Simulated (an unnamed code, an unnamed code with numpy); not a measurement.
# MgO under biaxial strain, [001] free, part 3 of 3

How do the gap, the valleys and the masses of MgO change in a film strained to its substrate, grown along [001]? The cell was relaxed beforehand at this level; its volume lies 3.4 % under that of the starting entry.

unnamed code; DFT r2SCAN, scalar-relativistic, plane waves, PAW; PAW set soft_1.

So far, gap on the ground-state mesh (eV): step 2 (tighter thresholds) 4.07; step 10 (band edges, strain -1 %) 4.29; step 12 (band edges, strain +1 %) 3.85; step 14 (band edges, strain -1.5 %) 4.36; step 16 (band edges, strain +1.5 %) 3.74.

**18. Band edges, strain -2 %**

Contents of input.yaml:

```yaml
crystal:
  lattice:
    - [2.8458232678, -2.796e-07, 0.0]
    - [-1.4229113918, 2.4645553844, 0.0]
    - [0.0, 0.0, 2.6464160854]
  atoms:
    - { symbol: Mg, position: [0.0, 0.0, 0.0] }
    - { symbol: O, position: [0.3333333333, 0.6666666667, 0.5] }
kpoints:
  mp_grid: { grid: [9, 9, 8] }
hamiltonian:
  xc: r2scan
  pseudopotentials: { kind: paw, paw: { folder: soft_1 } }
scf:
  occupations: { method: gaussian, width: 0.01 }
  n_extra_bands: 8
output:
  eigenvalues: true
  eigenstates:
    kpoints:
      - [0.0, 0.0, 0.0]
      - [0.003623415, -0.001811707, 0.0]
      - [0.0, 0.003137969, 0.0]
      - [0.0, 0.0, 0.003369522]
      - [0.002562141, 0.000937809, 0.0]
      - [0.002562141, -0.00349995, 0.0]
      - [0.002562141, -0.00128107, 0.002382612]
      - [0.002562141, -0.00128107, -0.002382612]
      [... 151 more points cut here ...]
basis:
  ecutwfc: 600.0
checkpoint:
  read: start.run
  write: ck
  compress: false
  write_wavefunctions: false
  write_every: 100000
```

Started as:

```sh
$ dft run input.yaml --threads 4 --pin off --max-ram 9216MiB --backend cpu --events-out ev --progress --plain --runs-dir out
```

Numbers of over 12 decimals in the logs are rounded to 6 here.

The program printed:

```text
[...]
Crystal: 2 atoms, lattice volume = 18.561 Å³
Basis set: ecut = 600 eV, 611 PW (Γ), exchange–correlation on 96×96×96 points (64 copies of the dense FFT grid, shifted against one another)
Bands: 16, of which v1, the nominal top of the filled ones, is band 8 counted from 1 (7 counted from 0)
Symmetry: 12 space group operations
[...]
k-points: 60 of 648 (time reversal used)
[...]
--- Band table (eV; the first three rows and the last of 60) ---
  k-point 0: bands = [... 4 lower, -10.3587, 7.8271, 7.8690, 7.8690, 12.8024, 21.5019, 26.0022, 26.0022, ... 4 higher]
  k-point 1: bands = [... 4 lower, -10.2062, 6.7486, 7.9406, 7.9406, 13.6462, 21.7217, 26.1760, 26.1760, ... 4 higher]
  k-point 2: bands = [... 4 lower, -9.8108, 4.8233, 8.1186, 8.1186, 15.1866, 21.6118, 26.6645, 26.6645, ... 4 higher]
  k-point 59: bands = [... 4 lower, -8.2423, 4.6129, 5.6400, 5.7445, 15.6808, 20.8289, 24.2056, 25.0621, ... 4 higher]
[key lines of the parts left out:]
SCF converged after 2 iterations
Free energy (F): -2497.561588 eV
Fermi energy:    10.593471 eV
```

It took 2.2 s on 4 threads of Intel Xeon Platinum 8259CL at 2.50GHz (Skylake/Cascade Lake), shared host; peak memory 0.4 GiB; 7.9 s of CPU time.

Principal masses from central differences at 0.008 and 0.03 1/Å; none where several bands meet, where no mass tensor could be fitted or where the gap at the point is too small for a parabola; further search points (duplicates, points on the flank of a listed extremum, points without a mass tensor) are left out. Band extrema:

```csv
band,point,k1,k2,k3,valleys in the zone,degeneracy,E - E_VBM (eV),direct gap there (eV),m1 (m_e),m2 (m_e),m3 (m_e),DOS mass of one valley (m_e),conductivity mass (m_e),non-parabolicity (1/eV)
conduction,Γ,0,0,0,1,1,4.418,4.933,0.317,0.361,0.361,0.345,0.345,-
valence,A,0,0,0.5,1,2,0,10.12,-,-,-,-,-,-
```

The gap is 4.418 eV, +348 meV against the first member of the series.

**19. Cell, strain +2 %**

The cell differs from the one that the last finished run ended in (a 2.846 → 2.962 Å, b 2.846 → 2.962 Å, c 2.646 → 2.656 Å).

input.yaml, the sections that differ from step 18:

```yaml
crystal:
  lattice:
    - [2.9619793196, -2.91e-07, 0.0]
    - [-1.4809894078, 2.5651494817, 0.0]
    - [0.0, 0.0, 2.6564018936]
  atoms:
    - { symbol: Mg, position: [0.0, 0.0, 0.0] }
    - { symbol: O, position: [0.3333333333, 0.6666666667, 0.5] }
scf:
  occupations: { method: gaussian, width: 0.02 }
output:
  forces: true
  stress: true
  eigenvalues: true
# kpoints, hamiltonian, basis: as in step 18
# checkpoint: removed
```

The program printed:

```text
[...]
Crystal: 2 atoms, lattice volume = 20.183 Å³
Basis set: ecut = 600 eV, 653 PW (Γ), exchange–correlation on 96×96×96 points (64 copies of the dense FFT grid, shifted against one another)
Bands: 12, of which v1, the nominal top of the filled ones, is band 8 counted from 1 (7 counted from 0)
Symmetry: 12 space group operations
[...]
k-points: 60 of 648 (time reversal used)
[...]
--- Band table (eV; the first three rows and the last of 60) ---
  k-point 0: bands = [... 4 lower, -10.9669, 6.6928, 6.6928, 7.1467, 11.1559, 20.3593, 23.7046, 23.7046]
  k-point 1: bands = [... 4 lower, -10.8236, 6.0818, 6.7690, 6.7690, 11.9597, 20.4797, 23.9130, 23.9130]
  k-point 2: bands = [... 4 lower, -10.4530, 4.2197, 6.9590, 6.9590, 13.4048, 20.1192, 24.5129, 24.5129]
  k-point 59: bands = [... 4 lower, -9.1263, 3.8486, 4.9143, 4.9160, 14.6231, 18.9652, 21.8048, 23.0911]
[key lines of the parts left out:]
SCF converged after 7 iterations
Free energy (F): -2497.563465 eV
Fermi energy:    9.338105 eV
P = ⅓ Tr σ = -5.5000 GPa (-55.000 kbar)
```

Wall time 1.4 s (4 threads); peak memory 0.42 GiB; 4.6 s of CPU time.

With a free strain of +0.21 %, built into this cell, the stress on the free axis is gone.

**20. Band edges, strain +2 %**

input.yaml, the sections that differ from step 19:

```yaml
scf:
  occupations: { method: gaussian, width: 0.01 }
  n_extra_bands: 8
output:
  eigenvalues: true
  eigenstates:
    kpoints:
      - [0.0, 0.0, 0.0]
      - [0.003771309, -0.001885654, 0.0]
      - [0.0, 0.00326605, 0.0]
      - [0.0, 0.0, 0.003382236]
      - [0.002666718, 0.000976087, 0.0]
      - [0.002666719, -0.003642805, 0.0]
      - [0.002666718, -0.001333359, 0.002391602]
      - [0.002666718, -0.001333359, -0.002391602]
      [... 151 more points cut here ...]
checkpoint:
  read: start.run
  write: ck
  compress: false
  write_wavefunctions: false
  write_every: 100000
# crystal, kpoints, hamiltonian, basis: as in step 19
```

The program printed:

```text
[...]
Crystal: 2 atoms, lattice volume = 20.183 Å³
Basis set: ecut = 600 eV, 653 PW (Γ), exchange–correlation on 96×96×96 points (64 copies of the dense FFT grid, shifted against one another)
Bands: 16, of which v1, the nominal top of the filled ones, is band 8 counted from 1 (7 counted from 0)
Symmetry: 12 space group operations
[...]
k-points: 60 of 648 (time reversal used)
[...]
--- Band table (eV; the first three rows and the last of 60) ---
  k-point 0: bands = [... 4 lower, -10.9670, 6.6927, 6.6927, 7.1466, 11.1559, 20.3592, 23.7046, 23.7046, ... 4 higher]
  k-point 1: bands = [... 4 lower, -10.8237, 6.0817, 6.7689, 6.7689, 11.9597, 20.4797, 23.9130, 23.9130, ... 4 higher]
  k-point 2: bands = [... 4 lower, -10.4532, 4.2196, 6.9589, 6.9589, 13.4047, 20.1191, 24.5129, 24.5129, ... 4 higher]
  k-point 59: bands = [... 4 lower, -9.1265, 3.8485, 4.9142, 4.9159, 14.6231, 18.9652, 21.8048, 23.0911, ... 4 higher]
[key lines of the parts left out:]
SCF converged after 2 iterations
Free energy (F): -2497.563465 eV
Fermi energy:    9.337997 eV
```

Elapsed: 2.7 s, on 4 threads; peak memory 0.39 GiB.

Principal masses from central differences at 0.008 and 0.03 1/Å; none where several bands meet, where no mass tensor could be fitted or where the gap at the point is too small for a parabola. Band extrema:

```csv
band,point,k1,k2,k3,valleys in the zone,degeneracy,E - E_VBM (eV),direct gap there (eV),m1 (m_e),m2 (m_e),m3 (m_e),DOS mass of one valley (m_e),conductivity mass (m_e),non-parabolicity (1/eV)
conduction,Γ,0,0,0,1,1,3.636,4.009,0.321,0.322,0.322,0.321,0.321,-
valence,K,0.3333,0.3333,0,2,1,0,9.111,0.46,12.8,12.8,4.23,1.29,-
valence,A,0,0,0.5,1,2,-0.2758,9.195,-,-,-,-,-,-
```

The gap is 3.636 eV, -434 meV against the first member of the series.

**21. The series**

This step: DFT r2SCAN, scalar-relativistic, plane waves, PAW; PAW set soft_1 (unnamed code with numpy post-processing).

In-plane strain imposed, axis 001 free. Series, by row:

```csv
imposed strain,strain of the first free axis,strain of the second free axis,pressure (GPa),volume (Å³/atom),gap (eV),VBM,CBM,electron conductivity mass (m_e),hole conductivity mass (m_e)
-0.02,-0.00161,-,6.56,9.281,4.418,A,Γ,0.345,1.98
-0.015,-0.00128,-,4.81,9.379,4.359,A,Γ,0.343,1.7
-0.01,-8.90e-4,-,3.14,9.478,4.29,K,Γ,0.339,1.29
-0.005,-4.70e-4,-,1.53,9.578,4.18,K,Γ,0.337,1.29
0,0,-,-0.01,9.679,4.07,K,Γ,0.333,1.29
0.005,4.70e-4,-,-1.47,9.78,3.961,K,Γ,0.33,1.28
0.01,9.90e-4,-,-2.88,9.883,3.852,K,Γ,0.327,1.29
0.015,0.00153,-,-4.22,9.987,3.743,K,Γ,0.324,1.29
0.02,0.00215,-,-5.5,10.09,3.636,K,Γ,0.321,1.29
```

**22. Outcome**

```
strain -2 %   : gap 4.418 eV, electron conductivity mass 0.345 mₑ
strain -1.5 % : gap 4.359 eV, electron conductivity mass 0.343 mₑ
strain -1 %   : gap 4.290 eV, electron conductivity mass 0.339 mₑ
strain -0.5 % : gap 4.180 eV, electron conductivity mass 0.337 mₑ
strain +0 %   : gap 4.070 eV, electron conductivity mass 0.333 mₑ
strain +0.5 % : gap 3.961 eV, electron conductivity mass 0.33 mₑ
strain +1 %   : gap 3.852 eV, electron conductivity mass 0.327 mₑ
strain +1.5 % : gap 3.743 eV, electron conductivity mass 0.324 mₑ
strain +2 %   : gap 3.636 eV, electron conductivity mass 0.321 mₑ
```

Under compression the gap changes by +175 meV for each per cent of compression (line through 5 points, worst residual 27 meV). Under tension the gap changes by -217 meV for each per cent of tension (line through 5 points, worst residual 1 meV). At small strain the free axis responds with 0.09 times the imposed strain, which is −2C13/C33 for this axis. The structure type is kept, and no dislocations or phase changes relieve the strain. Valleys keep the names that they have in the unstrained crystal. Masses in the series are curvatures where the edge is a single band and thermal averages where it is degenerate or crowded, so they are not all alike in kind. Semilocal functionals usually give gaps that are too small, and light masses that are too light along with them. The PAW files were made for PBE, whichever functional acts on the valence electrons.

[Launcher and loader lines and one remark on files are left out of these logs.]

[Logs are printed without paths, hosts, clocks, repeated set-up lines and the standing remarks that a program may print on its own settings, such as how far it seeks lower states.]

[Hosts, paths, dates, database ids (printed as entryN), source tags and the programs' standing remarks are cut or masked in the printed files.]
